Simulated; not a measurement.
# ZnCdS2: hot electrons and the phonons, part 3 of 4

Wanted: frequencies and pressure of ZnCdS2 with hot electrons and cold ions. The cell was relaxed beforehand at this level; its volume lies 8.6 % under that of the starting entry.

DFT LDA, scalar-relativistic, plane waves, PAW.

So far. Step 8 (Phonons, smearing width 0.5 eV, width 0.5 eV): Against step 6 (now smearing width 0.5 eV and width 0.5 eV), the free energy moves by -13.5 meV an atom and the gap on the ground-state mesh goes from 1.30 to 1.33 eV. Step 9 (Ground state, smearing width 0.9 eV, width 0.9 eV): Against step 7 (now smearing width 0.9 eV and width 0.9 eV), the free energy moves by -148.1 meV an atom and the pressure goes from 0.31 to 2.11 GPa. The relaxed cell has a = 3.886, c = 6.457 Å (conventional setting).

## (11) Dispersion with thermal carriers, carrier screening no

The reference: the carriers enter the force constants, but the long-range dipole term is left unscreened.

This step: DFT LDA, scalar-relativistic, plane waves, PAW.

Input file input.yaml:

```yaml
crystal:
  lattice:
    - [3.8856990282, 0.0, 0.0]
    - [-1.9428495141, 3.3651140699, 0.0]
    - [0.0, 0.0, 6.4568597467]
  atoms:
    - { symbol: Zn, position: [0.0, 0.0, 0.9991034575] }
    - { symbol: Cd, position: [0.3333333333, 0.6666666667, 0.5076963914] }
    - { symbol: S, position: [0.3333333333, 0.6666666667, 0.8917326527] }
    - { symbol: S, position: [0.0, 0.0, 0.3534674984] }
kpoints:
  mp_grid: { grid: [12, 12, 6] }
hamiltonian:
  xc: lda
scf:
  occupations: { method: fermi_dirac, width: 0.2 }
  n_extra_bands: 10
output:
  eigenvalues: true
phonons:
  method: dfpt
  qmesh: [2, 2, 2]
  temperatures: { t_max: 1000, t_step: 50 }
  qpath:
    path:
      - [[0.0, 0.0, 0.0], [0.5, 0.0, 0.0], [0.33333333, 0.33333333, 0.0], [0.0, 0.0, 0.0], [0.0, 0.0, 0.5], [0.5, 0.0, 0.5], [0.33333333, 0.33333333, 0.5], [0.0, 0.0, 0.5]]
      - [[0.5, 0.0, 0.5], [0.5, 0.0, 0.0]]
      - [[0.33333333, 0.33333333, 0.5], [0.33333333, 0.33333333, 0.0]]
    npoints: 10
```

Command:

```console
dft run input.yaml --threads 4 --pin off --max-ram 8192MiB --backend cpu --events-out ev --progress --plain --runs-dir out
```

Numbers of over 12 decimals in the logs are rounded to 6 here.

The log of the run:

```text
Warning: phonons: the dynamical matrix that this run interpolates holds no multipole term above the dipole-dipole one, and a site of this crystal is no centre of inversion, so its interpolated transverse optical and acoustic branches and sound speeds can stay off near Gamma, and the density of states and the thermodynamics with them. What a run solves at a wave vector of phonons.qpoints, Gamma apart, where the deck admits one, is free of this, and under fd what a larger phonons.supercell samples
[...]
Crystal: 4 atoms, lattice volume = 84.429 Å³
Basis set: ecut = 420 eV, 1677 PW (Γ), exchange–correlation on 54×54×90 points (8 copies of the dense FFT grid, shifted against one another)
Bands: 32, of which v1, the nominal top of the filled ones, is band 22 counted from 1 (21 counted from 0)
Symmetry: 6 space group operations
k-points: 100 of 864 (time reversal used)
[...]
SCF iter   1: F=—  HF=-13105.970572 eV  |F-HF|=—  |Δ(HF+E_count)|=         —  Δρ=7.77e-3  dr2=4.79e-2  ethr=1.77e-3  ⟨swp⟩=6.6  Hψ=14378  notcnv=0  defer=1
[...]
SCF iter  11: F=-13105.954564 eV  HF=-13105.954564 eV  |F-HF|=7.28e-12  |Δ(HF+E_count)|=  5.46e-12  Δρ=7.53e-8  dr2=7.78e-12  ethr=1.00e-12  ⟨swp⟩=9.6  Hψ=14511  notcnv=0
SCF 1 converged in 11 iterations: F = -13105.954564 eV  dr2 = 7.78e-12
[...]
SCF iter   6: F=-13105.954564 eV  HF=-13105.954564 eV  |F-HF|=0.00e0  |Δ(HF+E_count)|=  1.82e-12  Δρ=1.70e-8  dr2=1.37e-13  ethr=1.00e-12  ⟨swp⟩=2.0  Hψ=5873  notcnv=0
SCF 2 converged in 6 iterations: F = -13105.954564 eV  dr2 = 1.37e-13
k-points: 242 of 864 (irreducible under 2 space group operations, time reversal used)
[...]
SCF iter   6: F=-13105.954176 eV  HF=-13105.954176 eV  |F-HF|=1.46e-11  |Δ(HF+E_count)|=  5.82e-11  Δρ=2.53e-7  dr2=6.62e-11  ethr=1.00e-12  ⟨swp⟩=9.1  Hψ=35605  notcnv=0
SCF 3 converged in 6 iterations: F = -13105.954176 eV  dr2 = 6.62e-11
[...]
── the response to a field inside a basis, on 12×12×6 k-points: an SCF that follows is theirs, and a resumed run solves both again ──
Bands: 23, of which v1, the nominal top of the filled ones, is band 22 counted from 1 (21 counted from 0)
k-points: 234 of 864 (irreducible under 2 space group operations, time reversal used)
[...]
Eigensolver: Dense (234 Hₖ)
SCF iter   1: F=—  HF=-13105.945475 eV  |F-HF|=—  |Δ(HF+E_count)|=         —  Δρ=1.84e-4  dr2=5.65e-6  ethr=1.00e-1
[...]
SCF iter   4: F=-13105.945476 eV  HF=-13105.945476 eV  |F-HF|=1.07e-9  |Δ(HF+E_count)|=   7.43e-7  Δρ=5.31e-6  dr2=1.72e-8  ethr=1.34e-9
SCF 1 converged in 4 iterations: F = -13105.945476 eV  dr2 = 1.72e-8
[...]
NSCF: frozen V_eff on 100 k-points
[...]
DFPT response loops at q = (0, 0, 0) (fractional): preconditioner auto → Kerker (q_TF=auto, 2.447 Å⁻¹) (partly filled bands, converged f_vac=0.052); β = 1.00, the filter's whole step (`scf.mixing.beta` (0.50) is not read by the response loops under this deck's `scf.mixing.preconditioner`; to damp them name `kerker` or `kerker_dos`, under which they read `scf.mixing.beta`, and type it under 1.00, their step now; both keys bind the ground state too); Broyden in place of MSR1
[...]
SCF converged after 11 iterations
Free energy (F): -13105.954564 eV
[...]
Internal energy: -13105.952268 eV  (E = F + TS)
E sigma→0 (E₀):  -13105.953416 eV
Entropy (-TS):   -0.002296 eV (-0.574 meV/atom)
Fermi energy:    7.990289 eV
[...]
--- Band table (eV; the first three rows and the last of 100) ---
  k-point 0: bands = [... 18 lower, 5.8975, 6.7057, 6.9955, 6.9955, 8.2943, 9.8331, 13.0101, 13.0101, ... 6 higher]
  k-point 1: bands = [... 18 lower, 5.9433, 6.0958, 6.9382, 6.9382, 8.8175, 9.8891, 12.8858, 13.0409, ... 6 higher]
  k-point 2: bands = [... 18 lower, 6.0549, 6.0549, 6.8039, 6.8039, 9.4583, 10.1153, 12.4695, 13.1268, ... 6 higher]
  k-point 99: bands = [... 18 lower, 3.6075, 4.2288, 5.4166, 5.5490, 11.0392, 11.2124, 12.4420, 13.1374, ... 6 higher]
--- Phonons (Γ-DFPT): 8 representative perturbations + reference (Σ response iterations 27) ---
  ASR residual: 8.882e-5 → 0.000e0 eV/Å²; symmetrization residual: 1.446e-5 eV/Å²
  ASR residual per site (eV/Å²): 2.19e-5 2.26e-5 8.88e-5 3.02e-5
[...]
Unit cell's response to a homogeneous field: 3 representative field directions (Σ response iterations 18)
  ε∞ (high-frequency dielectric tensor):
        6.223234     0.000000     0.000000
       -0.000000     6.223234    -0.000000
        0.000000    -0.000000     6.508307
  ε⁰ (static dielectric tensor): not given — the deck does not say what the cell's rigid motions are, and on a molecule in a box or a wire the rigid rotations would enter the sum over the modes at Γ. For a crystal or a slab, whose only rigid motions are the translations, set phonons.rigid_motions: translations.
  Born effective charges Z* (e; rows j = field, columns β = displacement):
    site 0:
         1.97072   -0.00000    0.00000
        -0.00000    1.97072   -0.00000
         0.00000   -0.00000    2.00537
    site 1:
         1.92896   -0.00000    0.00000
        -0.00000    1.92896   -0.00000
         0.00000   -0.00000    2.14140
    site 2:
        -2.02001   -0.00000   -0.00000
         0.00000   -2.02001    0.00000
        -0.00000    0.00000   -1.92828
    site 3:
        -1.87967    0.00000   -0.00000
        -0.00000   -1.87967    0.00000
        -0.00000    0.00000   -2.21849
  Z* charge neutrality: 2.347e-3 e pre-enforcement
  solved inside a basis spanned on the 12×12×6 k-mesh, on 12×12×6 k-points, its susceptibility summed on 18×18×10: ε∞ is read to err by 2.0e-2, Z* by 2.3e-2 e; Z* is corrected for what the basis lacks
  optical modes at Γ without the LO–TO term, one row a degenerate level:
      ω (cm⁻¹)  modes    IR ((D/Å)²/amu)
         53.28      2             0.0034
        172.15      1             0.0322
        256.83      2            13.1600
        272.88      2             2.0624
        272.94      1             7.8588
        336.70      1             0.6867
  optical modes at Γ + LO–TO along q̂ = [1.0000, 0.0000, 0.0000]:
      ω (cm⁻¹)  modes    IR ((D/Å)²/amu)
         53.28      1             0.0017
         53.33      1             0.0008
        172.15      1             0.0322
        256.83      1             6.5800
        270.14      1             0.1014
        272.88      1             1.0312
        272.94      1             7.8588
        313.61      1             7.5108
        336.70      1             0.6867
  optical modes at Γ + LO–TO along q̂ = [0.0000, 1.0000, 0.0000]:
      ω (cm⁻¹)  modes    IR ((D/Å)²/amu)
         53.28      1             0.0017
         53.33      1             0.0008
        172.15      1             0.0322
        256.83      1             6.5800
        270.14      1             0.1014
        272.88      1             1.0312
        272.94      1             7.8588
        313.61      1             7.5108
        336.70      1             0.6867
  optical modes at Γ + LO–TO along q̂ = [0.0000, 0.0000, 1.0000]:
      ω (cm⁻¹)  modes    IR ((D/Å)²/amu)
         53.28      2             0.0034
        172.37      1             0.0110
        256.83      2            13.1600
        272.88      2             2.0624
        316.18      1             4.1637
        348.01      1             4.4030
--- Phonons (arbitrary-q DFPT): 4 irreducible q on the 2×2×2 mesh ---
  q = [0.0000, 0.0000, 0.0000] (star 1, of the zone-centre solve; hermiticity 2.82e-6, symmetrization 1.15e-12): -0.00 -0.00 0.00 53.28 53.28 172.15 256.83 256.83 272.88 272.88 272.94 336.70
  q = [0.0000, 0.0000, -0.5000] (star 1, 8 solved perturbations in 1368 linear systems a pass and spin channel, the states on 242 of 864 k-point pairs; hermiticity 3.36e-6, symmetrization 4.89e-12): 37.88 37.88 49.92 49.92 113.26 137.13 257.91 257.91 270.63 270.63 315.27 346.70
  q = [0.0000, -0.5000, 0.0000] (star 3, 12 solved perturbations on 242 of 864 k-point pairs; hermiticity 1.86e-6, symmetrization 7.03e-14): 39.95 72.63 82.08 91.00 154.88 176.93 267.90 288.00 296.99 297.00 318.68 334.97
[...]
sum rule: each row above includes the acoustic sum rule's correction from the zone centre's row sums; it moved no ω² by more than (0.87 cm⁻¹)²
  mesh force constants: q→R imaginary residual 2.57e-17; ASR residual 8.882e-5 → 0.000e0 eV/Å²; symmetrization residual 7.105e-15 eV/Å²
  interpolated dispersion: 94 rows × 12 modes
  density of states and harmonic sums: on the 18×18×10 q-mesh, interpolated from the force constants of a 2×2×2 supercell (with the dipole–dipole term)
  largest difference from the sums on the solved wave vectors: F 6.35e-2 eV, S 9.58e-5 and C_V 3.22e-5 eV/K
  zero-point energy: 0.146306 eV/cell   skipped modes (ω ≤ 0): 3   left out of the sums: 7.72e-5 of the cell's modes: C_V's classical limit lies that fraction below 3 k_B per atom; for a crystal, a wire or a layer, F and S can be off by more, and a phonons.interpolated_qmesh denser along its periods is the remedy for the sampling
```

Elapsed: 5.9 min, on 4 threads of Intel Xeon 6975P-C (Granite Rapids), shared host; peak memory 2.6 GiB; 22 min of CPU time.

This step gave:

| Quantity | Value |
| --- | --- |
| free energy | -13105.9546 eV |
| energy at zero smearing | -13105.9534 eV |
| smearing term TS | 0.002296 eV |
| energy per atom | -3276.4884 eV |
| ε static absent | rigid_motions_undeclared |
| lowest on path | 0 cm⁻¹ |
| zero point energy | 0.1463 eV/cell |
| unstable on mesh | no |
| share imaginary | 0 |
| highest frequency | 347.9 cm⁻¹ |
| mean frequency | 196.7 cm⁻¹ |
| phonon gap | 181.3, 256.8 cm⁻¹, widest gap in the spectrum |
| Debye temperature moment2 | 416 K, from the second moment of the spectrum |
| log mean frequency | 159.1 cm⁻¹ |
| gap on the ground-state mesh | 1.299 eV |
| direct gap on the ground-state mesh | 1.299 eV |

ε∞:

```
6.22 0.00 0.00
0.00 6.22 0.00
0.00 0.00 6.51
```

Born charge (rows field, columns displacement) (e), principal values of the symmetric part by kind of site:

```csv
atom,atoms with these values,low,middle,high,mean
Zn1,1,1.97,1.97,2.01,1.98
Cd2,1,1.93,1.93,2.14,2.00
S3,1,-2.02,-2.02,-1.93,-1.99
S4,1,-2.22,-1.88,-1.88,-1.99
```

In full for S3:

```
-2.02  0.00  0.00
 0.00 -2.02  0.00
 0.00  0.00 -1.93
```

LO-TO term included. Phonon branches along the path, in cm⁻¹:

```csv
point,branch 1,branch 2,branch 3,branch 4,branch 9,branch 10,branch 11,branch 12
Γ,0,0,0,53,273,273,314,337
halfway,31,47,70,86,285,290,316,333
M,40,73,82,91,297,297,319,335
halfway,61,69,88,106,293,306,319,331
K,67,79,83,127,289,318,321,321
halfway,47,53,82,89,288,292,316,332
Γ,0,0,0,53,273,273,314,337
halfway,25,25,52,52,272,272,316,347
A,38,38,50,50,271,271,315,347
halfway,43,62,71,80,283,291,312,332
L,47,56,73,85,294,296,322,327
halfway,46,61,76,110,295,300,320,324
H,44,58,86,134,294,308,317,322
halfway,53,59,74,88,288,293,313,330
A,38,38,50,50,271,271,315,347
jump to L,47,56,73,85,294,296,322,327
halfway,44,64,82,83,295,296,320,332
M,40,73,82,91,297,297,319,335
jump to H,44,58,86,134,294,308,317,322
halfway,56,71,83,130,289,314,319,321
K,67,79,83,127,289,318,321,321
```

Tetrahedra on 18 18 10, mean over bins of 5 cm⁻¹. Phonon density of states against wavenumber; read off at these points:

```csv
wavenumber (cm⁻¹),phonon density of states (1/cm⁻¹/cell)
2,5.0e-5
12,0.00136
22,0.00524
32,0.0155
38,0.0282
48,0.0816
58,0.0671
68,0.0543
78,0.0638
82,0.0848
88,0.0569
98,0.0213
108,0.0166
112,0.0154
122,0.0135
132,0.00883
142,0.0171
152,0.0423
162,0.0679
168,0.0761
172,0.0334
178,0.0197
188,0
198,0
208,0
218,0
228,0
238,0
242,0
252,0
262,0.0418
272,0.0850
282,0.0813
288,0.155
292,0.153
302,0.0283
312,0.0599
318,0.0984
328,0.0765
338,0.0176
348,0.00169
```

Harmonic. Thermo, by row:

```csv
T (K),F_vib (meV/atom),S (J/mol-atom/K),C_V (J/mol-atom/K)
0,36.58,0,0
50,35.7,4.847,7.311
100,31.32,11.97,13.74
150,23.4,18.44,18.09
200,12.36,24.02,20.53
250,-1.34,28.76,21.92
300,-17.33,32.84,22.76
350,-35.29,36.39,23.3
400,-54.97,39.52,23.66
450,-76.19,42.33,23.92
500,-98.79,44.86,24.11
550,-122.6,47.16,24.25
600,-147.6,49.28,24.36
650,-173.7,51.23,24.44
700,-200.7,53.04,24.51
750,-228.6,54.74,24.56
800,-257.4,56.32,24.61
850,-287,57.82,24.65
900,-317.3,59.23,24.68
950,-348.4,60.56,24.7
1000,-380.1,61.83,24.73
```

Table of C_V, S by temperature; values in J/mol-atom/K:

```csv
temperature (K),C_V,S
0,0,0
50,7.31,4.85
100,13.7,12.0
150,18.1,18.4
200,20.5,24.0
250,21.9,28.8
300,22.8,32.8
350,23.3,36.4
400,23.7,39.5
450,23.9,42.3
500,24.1,44.9
550,24.2,47.2
600,24.4,49.3
650,24.4,51.2
700,24.5,53.0
750,24.6,54.7
800,24.6,56.3
850,24.6,57.8
900,24.7,59.2
950,24.7,60.6
1000,24.7,61.8
```

No LO-TO term; unit eigenvectors of the mass-weighted matrix. Modes at Γ, with each element's share of the kinetic energy:

```csv
mode,frequency (cm⁻¹),symmetry,Zn %,Cd %,S %
1,0.0,-,27,46,27
2,0.0,-,27,46,27
3,0.0,-,27,46,27
4,53.3,E,43,34,22
5,53.3,E,43,34,22
6,172.2,A1,51,43,5
7,256.8,E,28,3,70
8,256.8,E,28,3,70
9,272.9,-,2,16,82
10,272.9,-,2,16,82
11,272.9,-,16,10,74
12,336.7,A1,5,0,95
```

Displacements in mode 5 (53.3 cm⁻¹), the largest set to 1:
```
Zn1  1.00 -0.86  0.00
Cd2 -0.68  0.58  0.00
S3   0.87 -0.75  0.00
S4  -0.53  0.46  0.00
```

Displacements in mode 7 (256.8 cm⁻¹), the largest set to 1:
```
Zn1 -0.47 -0.16  0.00
Cd2 -0.12 -0.04  0.00
S3   1.00  0.35  0.00
S4   0.37  0.13  0.00
```

Lowest modes at the softest wavevector of the mesh; phase exp(i q.(R + tau)). The modes at q = (0.000, 0.000, 0.500) (shares of kinetic energy by element, %):

```csv
mode,frequency (cm⁻¹),Zn %,Cd %,S %
1,37.9,11,69,21
2,37.9,11,69,21
3,49.9,60,13,27
4,49.9,60,13,27
5,113.3,1,86,12
6,137.1,77,1,21
```

Displacements in mode 2 (37.9 cm⁻¹), the largest set to 1, in the home cell (x, y, z of the real part, then of the imaginary part):
```
Zn1  0.52 -0.09  0.00  0.00 -0.02  0.00
Cd2 -1.00  0.17  0.00  0.01  0.03  0.00
S3   0.46 -0.08  0.00  0.00 -0.02  0.00
S4  -0.92  0.16  0.00  0.01  0.03  0.00
```

Displacements in mode 4 (49.9 cm⁻¹), the largest set to 1, in the home cell (x, y, z of the real part, then of the imaginary part):
```
Zn1 -1.00 -0.05  0.00  0.00  0.02  0.00
Cd2 -0.35 -0.02  0.00  0.00  0.01  0.00
S3  -0.92 -0.04  0.00  0.00  0.02  0.00
S4  -0.28 -0.01  0.00  0.00  0.01  0.00
```

The modes has structure finer than the step of the table below, so its rows give means over 10 cm⁻¹, whole bins alone (the curve runs from -10 to 368 cm⁻¹). Peaks (cm⁻¹: height): Cd 47.1: 0.0508, 61.4: 0.0448, 82.8: 0.0327, 163.7: 0.0268, 292.2: 0.0110; S 289.8: 0.133, 318.3: 0.0881; Zn 82.8: 0.0319, 166.1: 0.0480, 270.7: 0.0135.

Phonopy on the run's constants, 17x17x9 mesh, Gaussian sigma 2.7 cm⁻¹. Modes against wavenumber; means over each step; values in 1/cm⁻¹/cell:

```csv
wavenumber (cm⁻¹),Cd,S,Zn
0,6.8e-5,3.7e-5,4.0e-5
10,5.3e-4,2.7e-4,2.7e-4
20,0.00244,0.00109,9.8e-4
30,0.00827,0.00290,0.00210
40,0.0291,0.00767,0.00393
50,0.0443,0.0114,0.00876
60,0.0416,0.0117,0.0144
70,0.0278,0.00963,0.0184
80,0.0296,0.0116,0.0290
90,0.0203,0.00799,0.0219
100,0.00392,0.00351,0.0133
110,0.00213,0.00278,0.0115
120,0.00116,0.00229,0.0104
130,0.00116,0.00179,0.00787
140,0.00286,0.00230,0.00979
150,0.0103,0.00330,0.0187
160,0.0216,0.00364,0.0330
170,0.0141,0.00216,0.0356
180,0.00180,4.4e-4,0.0103
190,2.2e-5,4.5e-6,1.6e-4
200,0,0,0
210,0,0,0
220,0,0,0
230,0,0,0
240,0,0,0
250,2.6e-5,0.00112,4.2e-4
260,4.8e-4,0.0234,0.00760
270,0.00244,0.0585,0.0124
280,0.00626,0.0748,0.00742
290,0.00998,0.120,0.00771
300,0.00521,0.0475,0.00170
310,0.00344,0.0354,0.00177
320,0.00482,0.0759,0.00465
330,0.00369,0.0608,0.00411
340,5.8e-4,0.0148,0.00161
350,4.0e-5,0.00129,2.2e-4
360,0,2.1e-6,0
```

Harmonic mean-square displacement, third of the trace. U eq, by row:

```csv
T (K),Zn1 U_eq (Å²),Cd2 U_eq (Å²),S3 U_eq (Å²),S4 U_eq (Å²)
0,0.00236,0.00212,0.00262,0.00274
100,0.00485,0.00598,0.00443,0.00549
300,0.01303,0.01704,0.0106,0.01382
600,0.02576,0.03389,0.02059,0.02704
```

U (Cartesian) at 300 K (Å²), principal values of the symmetric part by kind of site:

```csv
atom,atoms with these values,low,middle,high,mean
Zn1,1,0.0130,0.0130,0.0132,0.0130
Cd2,1,0.0154,0.0178,0.0178,0.0170
S3,1,0.0102,0.0102,0.0114,0.0106
S4,1,0.0112,0.0151,0.0151,0.0138
```

In full for Zn1:

```
0.0130 0.0000 0.0000
0.0000 0.0130 0.0000
0.0000 0.0000 0.0132
```

## (12) Dispersion with thermal carriers, carrier screening yes

Changes to input.yaml since step 11:

```diff
@@ -29 +29,2 @@
     npoints: 10
+  carrier_screening: true
```

The log of the run:

```text
[...]
Crystal: 4 atoms, lattice volume = 84.429 Å³
Basis set: ecut = 420 eV, 1677 PW (Γ), exchange–correlation on 54×54×90 points (8 copies of the dense FFT grid, shifted against one another)
Bands: 32, of which v1, the nominal top of the filled ones, is band 22 counted from 1 (21 counted from 0)
Symmetry: 6 space group operations
k-points: 100 of 864 (time reversal used)
[...]
256.83      2            13.1637
        272.88      2             2.0634
        316.20      1             4.1599
        348.04      1             4.4174
  the carriers of the deck's filling screen more than half of the dipole–dipole term, in a medium of the cell's mean ε∞, within 5.14e-2 Å⁻¹ of Γ, 3.64e-2 of the lattice's Debye wave vector; it is laid as they screen it
--- Phonons (arbitrary-q DFPT): 4 irreducible q on the 2×2×2 mesh ---
[...]
interpolated dispersion: 94 rows × 12 modes
[...]
[key lines of the parts left out:]
SCF converged after 11 iterations
Free energy (F): -13105.954564 eV
Fermi energy:    7.990289 eV
```

It took 5.6 min on 4 threads; peak memory 2.8 GiB.

This step gave:

```yaml
highest_frequency: 346.7 cm⁻¹
mean_frequency: 196.2 cm⁻¹
debye_temperature_moment2: 414 K, from the second moment of the spectrum
log_mean_frequency: 158.8 cm⁻¹
```

For the highest frequency, step 11 gave 348 cm⁻¹; this run, with with carrier screening, gives 347 cm⁻¹.

[end of part 3 of 4]

[Launcher and loader lines and one remark on files are left out of these logs.]

[Logs are printed without paths, hosts, clocks, repeated set-up lines and the standing remarks that a program may print on its own settings, such as how far it seeks lower states.]

[Hosts, paths, dates, database ids (printed as entryN), source tags and the programs' standing remarks are cut or masked in the printed files.]
